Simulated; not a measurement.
# Collinear magnetic orders of VF3

Aim: find out whether VF3 carries moments, and which collinear order costs least.

Program: an electronic-structure code. Level of theory: PBEsol with U = 3.2 eV on V d; plane-wave spin-polarised DFT, collinear, default PAW files, self-consistent single point. Results are calculated unless marked as measured.

## 1. Set-up

It takes space group P-1 (No. 2, triclinic). Conventional cell: a = 5.052 Å, b = 5.059 Å, c = 5.302 Å, α = 62.15°, β = 62.09°, γ = 60.49°. Nearest to V lie 6 F at 1.92 to 1.97 Å. Nearest to V lie 6 F at 1.92 to 1.96 Å. F has 2 V at 1.92 to 1.97 Å nearest. Nearest to F lie 2 V at 1.93 to 1.95 Å. Nearest to F lie 2 V at 1.92 to 1.96 Å. Farther neighbours and most contacts between anions are not listed.

## 2. Order 1, typed as ferro ++

The density is converged from the given moments; the state reached depends on that start.

All moments start parallel, the simplest order.

The input, input.yaml:

```yaml
crystal:
  lattice:
    - [5.0519641509, 0.0, 0.0]
    - [2.4921548904, 4.402230155, 0.0]
    - [2.481607343, 1.4412332161, 4.4586518345]
  atoms:
    - { symbol: V, position: [0.5, 0.5, 0.5], spin: 2.0 }
    - { symbol: V, position: [0.0, 0.0, 0.0], spin: 2.0 }
    - { symbol: F, position: [0.75817497, 0.12438178, 0.74723649] }
    - { symbol: F, position: [0.86893019, 0.62981377, 0.25116596] }
    - { symbol: F, position: [0.37397564, 0.74202709, 0.75383495] }
    - { symbol: F, position: [0.24182503, 0.87561822, 0.25276351] }
    - { symbol: F, position: [0.13106981, 0.37018623, 0.74883404] }
    - { symbol: F, position: [0.62602436, 0.25797291, 0.24616505] }
magnetization:
  spin_polarized: true
kpoints:
  mp_grid: { grid: [8, 8, 8] }
hamiltonian:
  xc: pbesol
  hubbard:
    sites: [{ species: V, l: d, u_eff: 3.2 }]
    projectors: ortho-atomic
scf:
  occupations: { method: fermi_dirac, width: 0.05 }
checkpoint:
  write: ground.run
  compress: false
  write_wavefunctions: false
  write_every: 100000
```

On the command line:

```sh
$ dft run input.yaml --threads 4 --pin off --max-ram 8192MiB --backend cpu --events-out ev --progress --plain --runs-dir out
```

The runs that follow: start 2: antiferro +−; run 3 (antiferro q=(1/2,1/2,1/2) +−+−); run 4 (antiferro q=(0,1/2,0) +−+−); start 5: antiferro q=(0,0,1/2) +−+−; run 6 (antiferro q=(1/2,1/2,0) +−−+); the states side by side; against a Heisenberg model. Settings of the main run: cutoff 420 eV, 8×8×8 k-mesh, Fermi-Dirac occupations, smearing width 0.05 eV, start orbitals atoms, PAW set soft 2.

In doubt: couplings from runs with rigid moments are approximate, which bears on exchange couplings and what follows from them.

What does the calculation give for the largest site moment in that state and next state?

Of the runs that finished, the ferromagnetic state from the start «ferro ++» lies lowest, with moments up to 1.53 μB, 1.3 meV a magnetic atom below the next, an antiferromagnetic state. The two lowest states lie so close that the mesh, the functional or spin–orbit coupling could swap them. The moments on V change by no more than 2 % between the orders, so they keep their size.

| Item | Value |
| --- | --- |
| lowest state found | ferromagnetic (started as ferro ++) |
| largest site moment in that state | 1.53 μB |
| net moment a cell in that state | 4 μB |
| next state | antiferromagnetic, 1.30 meV a magnetic atom higher |

The couplings rank the orders otherwise than the self-consistent runs; why was not tested.

Wall times in the study that this comes from, which may hold more runs than are used here (PBEsol+U, spin-polarised, VF3, cutoff 420 eV), all on 4 threads of Arm Neoverse V2, shared host:

| run | atoms | k-mesh | runs | wall time |
| --- | --- | --- | --- | --- |
| SCF | 8 | 8×8×8 | 2 | 95 s to 4 min each |
| SCF | 16 | 4×8×8 | 2 | 90 s to 2.3 min each |
| SCF | 16 | 8×4×8 | 1 | 2.4 min |
| SCF | 16 | 8×8×4 | 1 | 2.3 min |
| SCF, exchange couplings and bands, from a saved state | 8 | 8×8×8 | 1 | 4.2 min |

Each time is that of one step. Some steps read the files of earlier runs, which need not all be listed here.

[Logs and program files are shortened in this print: banners, set-up blocks, solver, clock and traceback lines can be left out without a mark of their own.]

[Logs are printed without paths, hosts, clocks, repeated set-up lines and the standing remarks that a program may print on its own settings, such as how far it seeks lower states.]

[Hosts, paths, dates, database ids (printed as entryN), source tags and the programs' standing remarks are cut or masked in the printed files.]

[Where a cell is said to come from a database of computed structures, the database is the Materials Project.]
